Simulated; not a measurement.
## Sharvin conductance of Pd (Fm-3m)

Aim: how many channels does Pd (Fm-3m) offer at the Fermi level, and how does that depend on direction?

Main program and level: unnamed code; plane-wave DFT, PBE, PAW files; ballistic transport by layer matching (Landauer), zero bias.

## 1. The structure

Symmetry: Fm-3m, No. 225, cubic system. Conventional cell: a = 3.890 Å, b = 3.890 Å, c = 3.890 Å, α = 90.00°, β = 90.00°, γ = 90.00°. Nearest to Pd lie 12 Pd at 2.75 Å.

## 2. Ground state

A single point of the primitive cell comes first: the pressure and the density of states show where the cell and the Fermi level stand, and the states by energy give velocity sums over the whole Fermi surface.

input.yaml

```yaml
crystal:
  lattice:
    - [0.0, 1.9449, 1.9449]
    - [1.9449, 0.0, 1.9449]
    - [1.9449, 1.9449, 0.0]
  atoms:
    - { symbol: Pd, position: [0.0, 0.0, 0.0] }
hamiltonian:
  xc: pbe
scf:
  occupations: { method: fermi_dirac, width: 0.05 }
kpoints:
  mp_grid: { grid: [18, 18, 18] }
output:
  states_by_energy: { minimum_broadening: 0.025 }
  dos: { projected: false, e_range: [-8, 6], de: 0.05 }
  forces: true
  stress: true
```

Started as:

```
dft run input.yaml --threads 4 --pin off --max-ram 14336MiB --backend cpu --events-out ev --progress --plain --runs-dir out
```

Numbers of over 12 decimals in the logs are rounded to 6 here.

What it wrote:

```text
Engine: dft, aarch64-unknown-linux-gnu
Pseudopotentials: kind: paw
Pseudopotential: Pd, paw, valence charge 18, recommended cutoff 420 eV (normal), Pd.paw
Functional definition: PBE
  parameter kappa = 0.804
  parameter beta = 0.066725
  exchange = pbe_x(kappa = kappa, mu = beta*pi^2/3)
  correlation = pbe_c(beta = beta)
Crystal: 1 atoms, lattice volume = 14.714 Å³
Basis set: ecut = 420 eV, 283 PW (Γ), exchange–correlation on 40×40×40 points (8 copies of the dense FFT grid, shifted against one another)
Bands: 13, of which v1, the nominal top of the filled ones, is band 9 counted from 1 (8 counted from 0)
Symmetry: 48 space group operations
Space group: Fm-3m (ITA 225), of the structure as read, at distance tolerance 2.5e-5 Å
k-points: 195 of 5832
Non-local potential: Pd, projectors of the file, l = 0: 2, l = 1: 2, l = 2: 2, l = 3: 1
PAW form: soft (Blöchl's): semilocal exchange-correlation on the pseudo side does not see the compensation charge
PAW one-centre angular grid: Pd, 590 points (default); XC on 64 Gauss nodes
Initial density: superposition of atomic densities (neutral atoms: chi_scale 0, normalization atom), corrected by the library's trained network
Initial wavefunctions: pseudopotential atomic-orbital guess
Functional: x = pbe(κ = 0.804, μ = 0.219515), c = pbe(β = 0.066725)
SCF iter   1: F=—  HF=-6972.847843 eV  |F-HF|=—  |Δ(HF+E_count)|=         —  Δρ=4.22e-3  dr2=1.56e-3  ethr=1.77e-3  ⟨swp⟩=5.4  Hψ=14820  notcnv=0
preconditioner: auto → none  [metal: Δε(μ)=0.008 eV  Ē_g=14.289 eV  σ=0.050 eV  W_gap=0.04  n_scr=8 (ndim 8)  ℏωp=30.6 eV  f_vac=0.000  D(μ)=2.25/eV (n_scr^D=26)  sad-step TF]
SCF iter   2: F=—  HF=-6972.847597 eV  |F-HF|=—  |Δ(HF+E_count)|=   2.45e-4  Δρ=1.89e-3  dr2=1.90e-4  ethr=8.66e-6  ⟨swp⟩=1.2  Hψ=4184  notcnv=0
SCF iter   3: F=—  HF=-6972.847680 eV  |F-HF|=—  |Δ(HF+E_count)|=   8.24e-5  Δρ=4.98e-4  dr2=1.94e-5  ethr=1.06e-6  ⟨swp⟩=1.0  Hψ=2542  notcnv=0
SCF iter   4: F=—  HF=-6972.847683 eV  |F-HF|=—  |Δ(HF+E_count)|=   3.52e-6  Δρ=5.88e-5  dr2=2.27e-7  ethr=1.08e-7  ⟨swp⟩=2.4  Hψ=3465  notcnv=0
iter 5 did not close the SCF: its close was put off for the readings that it lacked (scf_convergence_deferred on its scf_iter line)
SCF iter   5: F=-6972.847683 eV  HF=-6972.847683 eV  |F-HF|=1.17e-9  |Δ(HF+E_count)|=   9.69e-8  Δρ=7.12e-6  dr2=3.03e-9  ethr=1.26e-9  ⟨swp⟩=2.7  Hψ=4440  notcnv=0
SCF iter   6: F=-6972.847683 eV  HF=-6972.847683 eV  |F-HF|=1.64e-11  |Δ(HF+E_count)|=  7.65e-10  Δρ=8.90e-7  dr2=3.16e-11  ethr=1.68e-11  ⟨swp⟩=2.0  Hψ=6639  notcnv=0
SCF 1 converged in 6 iterations: F = -6972.847683 eV  dr2 = 3.16e-11
  greatest PAW one-centre occupation: 0.999 electrons in one spin orbital (limit 2), on the Pd atom at site 0 (counted from 0), in its partial waves of l = 0
NSCF: frozen V_eff on 8 k-points
SCF converged after 6 iterations
Free energy (F): -6972.847683 eV
Harris-Foulkes:  -6972.847683 eV  (|F-HF|=1.64e-11)
Internal energy: -6972.829691 eV  (E = F + TS)
E sigma→0 (E₀):  -6972.838687 eV
Entropy (-TS):   -0.017993 eV (-17.993 meV/atom)
Fermi energy:    19.887846 eV
--- Per-component energies (eV) ---
  E_band       = -135.383907
  E_kinetic    = 514.093029
  E_local      = -1745.404391  (includes V_loc(G=0)·N_el)
  E_nonlocal   = 217.101658
  E_hartree    = 710.093047
  E_xc         = -168.927327
  E_vxc        = -211.975353  (∫ρ·V_xc dr)
  E_paw        = -3750.209375  (= ΣΔE_a)
  E_vpaw       = -329.385360  (= ΣTr[D̂ρ^β])
  E_aug_tail   = 0.000233  (compensation charges beyond the density's cutoff)
  E_ewald      = -2749.576566
  E_smearing   = -0.017993  (= −TS)
  E_closure    = 0.000000  (closes the sum)
  Σ components = -6972.847683   (vs F -6972.847683, Δ=0.00e0)
--- Forces (eV/Å), atoms counted from 1 ---
  atom   1  Pd    -0.00000000     0.00000000     0.00000000
  max |Σ_I F_I| component: 6.37e-32 eV/Å
--- Stress (GPa, compression-positive) ---
        7.604826       0.000000       0.000000
       -0.000000       7.604826      -0.000000
       -0.000000       0.000000       7.604826
  P = ⅓ Tr σ = 7.6048 GPa (76.048 kbar)
--- Band table (eV; the first three rows and the last of 195) ---
  k-point 0: bands = [... 5 lower, 17.0301, 17.0301, 17.0301, 18.6488, 18.6488, 36.9051, 41.6257, 41.6257]
  k-point 1: bands = [... 5 lower, 16.9896, 17.0696, 17.0696, 18.6296, 18.6296, 37.0261, 40.9037, 41.7574]
  k-point 2: bands = [... 5 lower, 16.8887, 17.1726, 17.1726, 18.5894, 18.5894, 37.3024, 39.4121, 42.1325]
  k-point 194: bands = [... 5 lower, 16.1285, 16.8763, 18.6040, 20.1809, 28.0560, 29.5426, 30.2648, 31.5391]
```

The job ended after 39 s (4 threads of Arm Neoverse V2, shared host; peak memory 1 GiB).

This step gave:

| Property | Result |
| --- | --- |
| free energy | -6972.8477 eV |
| energy at zero smearing | -6972.8387 eV |
| Fermi energy | 19.89 eV |
| pressure | 7.605 GPa |

The density of states has structure finer than the step of the table below, so its rows give means over 0.25 eV, whole bins alone (the curve runs from -8 to 6 eV). Peaks (eV: height): -4.650: 2.64, -2.550: 3.67, -2.050: 2.09, -1.300: 2.11, -0.100: 3.13.

Cut short of the highest computed levels, where the bands run out. Table of density of states by energy, zero at the Fermi level; means over each step:

| energy (eV) | density of states (states/eV a cell) |
| --- | --- |
| -7.50 | 0 |
| -7.25 | 9.2e-4 |
| -7.00 | 0.0264 |
| -6.75 | 0.0492 |
| -6.50 | 0.0673 |
| -6.25 | 0.0849 |
| -6.00 | 0.106 |
| -5.75 | 0.133 |
| -5.50 | 0.183 |
| -5.25 | 0.700 |
| -5.00 | 1.45 |
| -4.75 | 2.22 |
| -4.50 | 2.24 |
| -4.25 | 1.87 |
| -4.00 | 1.38 |
| -3.75 | 1.60 |
| -3.50 | 1.61 |
| -3.25 | 1.63 |
| -3.00 | 1.80 |
| -2.75 | 2.37 |
| -2.50 | 3.12 |
| -2.25 | 1.52 |
| -2.00 | 1.79 |
| -1.75 | 1.65 |
| -1.50 | 1.98 |
| -1.25 | 1.96 |
| -1.00 | 1.61 |
| -0.75 | 1.58 |
| -0.50 | 1.70 |
| -0.25 | 2.34 |
| 0.00 | 2.30 |
| 0.25 | 0.790 |
| 0.50 | 0.225 |
| 0.75 | 0.229 |
| 1.00 | 0.240 |
| 1.25 | 0.246 |
| 1.50 | 0.244 |
| 1.75 | 0.246 |
| 2.00 | 0.251 |
| 2.25 | 0.252 |
| 2.50 | 0.249 |
| 2.75 | 0.249 |
| 3.00 | 0.252 |
| 3.25 | 0.254 |
| 3.50 | 0.260 |
| 3.75 | 0.252 |
| 4.00 | 0.246 |
| 4.25 | 0.241 |
| 4.50 | 0.235 |
| 4.75 | 0.227 |
| 5.00 | 0.217 |
| 5.25 | 0.205 |
| 5.50 | 0.195 |
| 5.75 | 0.186 |

The pressure of 7.6 GPa shows that this functional would expand the cell, by an amount that the stiffness sets; the lattice is kept as given.

## 3. Current along the normal of (100)

The cell is set up so that its first two vectors span the (100) plane. A perfect crystal passes every channel, so the count of right-moving states at the Fermi level is the result. The mesh across the current, 30×30, is finer than the density's, because channels open and close sharply across the zone. Energies from -0.27 to 0.27 eV in steps of 0.036 eV cover the slope of the Fermi function at 300 K, so the program can form a conductance.

System of this step: Pd. Symmetry: Fm-3m, No. 225, cubic system. Conventional cell: a = 3.890 Å, b = 3.890 Å, c = 3.890 Å, α = 90.00°, β = 90.00°, γ = 90.00°. Pd has 12 Pd at 2.75 Å nearest. built on the (1 0 0) plane.

input.yaml

```yaml
crystal:
  lattice:
    - [2.7505039575, 0.0, 0.0]
    - [0.0, 2.7505039575, 0.0]
    - [0.0, 0.0, 3.8898]
  atoms:
    - { symbol: Pd, position: [0.0, 0.0, 0.0] }
    - { symbol: Pd, position: [0.5, 0.5, 0.5] }
hamiltonian:
  xc: pbe
scf:
  occupations: { method: fermi_dirac, width: 0.05 }
kpoints:
  mp_grid: { grid: [14, 14, 10] }
output:
  transmission:
    leads: [[0, 0]]
    kmesh: [30, 30]
    e_range: [-0.27, 0.27]
    de: 0.036
```

What it wrote:

```text
[...]
Crystal: 2 atoms, lattice volume = 29.427 Å³
Basis set: ecut = 420 eV, 585 PW (Γ)
Bands: 22, of which v1, the nominal top of the filled ones, is band 18 counted from 1 (17 counted from 0)
Symmetry: 32 space group operations
[...]
k-points: 216 of 1960
[...]
SCF iter   1: F=—  HF=-13945.684408 eV  |F-HF|=—  |Δ(HF+E_count)|=         —  Δρ=4.01e-3  dr2=2.89e-3  ethr=1.77e-3  ⟨swp⟩=5.7  Hψ=21533  notcnv=0
[...]
SCF iter   6: F=-13945.684393 eV  HF=-13945.684393 eV  |F-HF|=4.00e-10  |Δ(HF+E_count)|=   1.45e-8  Δρ=3.02e-6  dr2=2.08e-9  ethr=1.30e-10  ⟨swp⟩=1.0  Hψ=11233  notcnv=0
SCF 1 converged in 6 iterations: F = -13945.684393 eV  dr2 = 2.08e-9
[...]
transmission: 84 of 816 steps passed
transmission: 168 of 816 steps passed
[...]
transmission: 816 of 816 steps passed
SCF converged after 6 iterations
Free energy (F): -13945.684393 eV
[...]
Internal energy: -13945.644351 eV  (E = F + TS)
E sigma→0 (E₀):  -13945.664372 eV
Entropy (-TS):   -0.040042 eV (-20.021 meV/atom)
Fermi energy:    19.884963 eV
[...]
--- Band table (eV; the first three rows and the last of 216) ---
  k-point 0: bands = [... 14 lower, 18.6471, 18.6476, 19.8292, 20.1775, 20.1775, 23.2274, 30.6465, 33.0728]
  k-point 1: bands = [... 14 lower, 18.5776, 18.6737, 19.7976, 20.0626, 20.0626, 22.6505, 31.3650, 33.3223]
  k-point 2: bands = [... 14 lower, 18.3848, 18.7515, 19.7069, 19.7479, 19.7479, 21.3719, 33.0528, 34.0344]
  k-point 215: bands = [... 14 lower, 18.5501, 18.5501, 20.1794, 20.1794, 28.8082, 28.8082, 28.8082, 28.8082]
--- Transmission ---
  basis      : 69 plane waves across, 6 finite elements along
  points     : 136, standing for a mesh of 30 x 30
  filling    : by the input's occupations and mesh, since the crystals that have channels conduct as metals do. If one of these is a semiconductor, that mesh has misplaced its level
  energies   : 16 from -0.270000 to 0.270000 eV about the Fermi level, 0.036000 eV apart; the leads are filled to 0.000000 eV, and channels, transmission and decay are at 0.018000 eV
  crystal 0  : Pd2, at the sites [0, 0], period 3.8898 Å: whole cells are its period
    offset         : up to 0.0000 Å between an atom of the period and one for which it stands
    filled         : 4.7 meV over the level at which it is neutral
    channels       : 1.570000e0 a spin
    conductance    : 1.7270e15 S/m² at 300 K; may be off by some 0.0 % by where its bands' edges are placed, 3.8 % from the k-mesh, 1.6 % from the distance to neutral
    slowest decay  : 0.0150 /Å at (0.3667, 0.1333)
```

The job ended after 42 s (4 threads; peak memory 0.37 GiB; 1.8 min of CPU time).

Numbers from this step:

```
free energy                                : -13945.6844 eV
energy at zero smearing                    : -13945.6644 eV
Fermi energy                               : 19.88 eV
cell area                                  : 7.565 Å²
ballistic conductance of the lead          : 1.73e15 S/m²
estimated errors of the lead's conductance : 0, 3.8, 1.6 % (band edges, k-mesh, distance from neutral)
lead conductance per cell                  : 1.686 G₀
```

Per spin. Open channels, zone mean, lead against energy, zero at the Fermi level:

| energy (eV) | open channels, zone mean, lead |
| --- | --- |
| -0.270 | 2.44 |
| -0.234 | 2.38 |
| -0.198 | 2.34 |
| -0.162 | 2.33 |
| -0.126 | 2.36 |
| -0.090 | 2.19 |
| -0.054 | 2.04 |
| -0.018 | 1.74 |
| 0.018 | 1.57 |
| 0.054 | 1.37 |
| 0.090 | 1.24 |
| 0.126 | 1.11 |
| 0.162 | 1.06 |
| 0.198 | 0.93 |
| 0.234 | 0.934 |
| 0.270 | 0.832 |

Open channels over k1 and k2. At -0.0180 eV from the Fermi level (the log's summary may quote the solved energy on the other side of it).

Ten even steps from '_' (0.00) to '@' (4.00), each cell a mean:
```
++==::..++##@@@@%%%%------__________------%%%%@@@@##++..::==
::..----======++::::__________++__________::::++======----..
--==**::::::::::::______----==@@==----______::::::::::::**==
**%%##::::==========--::::::######::::::--==========::::##%%
@@@@%%::::============--::::######::::--============::::%%@@
@@@@++__::==================######==================::__++@@
@@##::____--======================================--____::##
@@==______::--==================================--::______==
@@--____==::::::==============================::::::==____--
++______========**==========******==========**========______
______##%%########==========######==========########%%##____
::______==********==========******==========********==______
@@::____==::::::==============================::::::==____::
@@==______::::==================================::::______==
@@**..____--======================================--____..**
@@@@==__..==================******==================..__==@@
@@@@%%::::==============::::######::::==============::::%%@@
##%%##::::==========--::::::######::::::--==========::::##%%
==++##::::--------..____====++@@++====____..--------::::##++
..__==::--------..____________##____________..--------::==__
==--::::**##%%@@####::::::__________::::::####@@%%##**::::--
======__==++@@@@@@@@%%%%%%##______##%%%%%%@@@@@@@@++==__====
```
Columns: k1 (b1) from -0.5 to 0.467; rows upwards: k2 (b2) from -0.5 to 0.467.

K parallel (0, 0); listed up to 1.5 Å⁻¹. Table of Im kz of the slowest decaying states by energy, zero at the Fermi level:

| energy (eV) | decay 1 (Å⁻¹) | decay 2 (Å⁻¹) | decay 3 (Å⁻¹) |
| --- | --- | --- | --- |
| -0.270 | 0.545 | 0.796 | - |
| -0.234 | 0.554 | 0.800 | - |
| -0.198 | 0.562 | 0.803 | - |
| -0.162 | 0.571 | 0.807 | - |
| -0.126 | 0.579 | 0.810 | - |
| -0.090 | 0.587 | 0.813 | - |
| -0.054 | 0.0410 | 0.595 | 0.816 |
| -0.018 | 0.175 | 0.603 | 0.819 |
| 0.018 | 0.243 | 0.610 | 0.823 |
| 0.054 | 0.295 | 0.618 | 0.826 |
| 0.090 | 0.338 | 0.625 | 0.829 |
| 0.126 | 0.375 | 0.632 | 0.832 |
| 0.162 | 0.408 | 0.639 | 0.834 |
| 0.198 | 0.438 | 0.646 | 0.837 |
| 0.234 | 0.466 | 0.653 | 0.840 |
| 0.270 | 0.491 | 0.660 | 0.843 |

The program's largest error estimate for it is 3.8 %, from the k-mesh.

By hand: G/A = G0 N/A = 7.748×10⁻⁵ S × 1.686 / 7.565×10⁻²⁰ m² = 1.73×10¹⁵ S/m², with N the thermal mean of the channels per spin.

[end of part 1 of 4]

[Logs are printed without paths, hosts, clocks, repeated set-up lines and the standing remarks that a program may print on its own settings, such as how far it seeks lower states.]

[Hosts, paths, dates, database ids (printed as entryN), source tags and the programs' standing remarks are cut or masked in the printed files.]
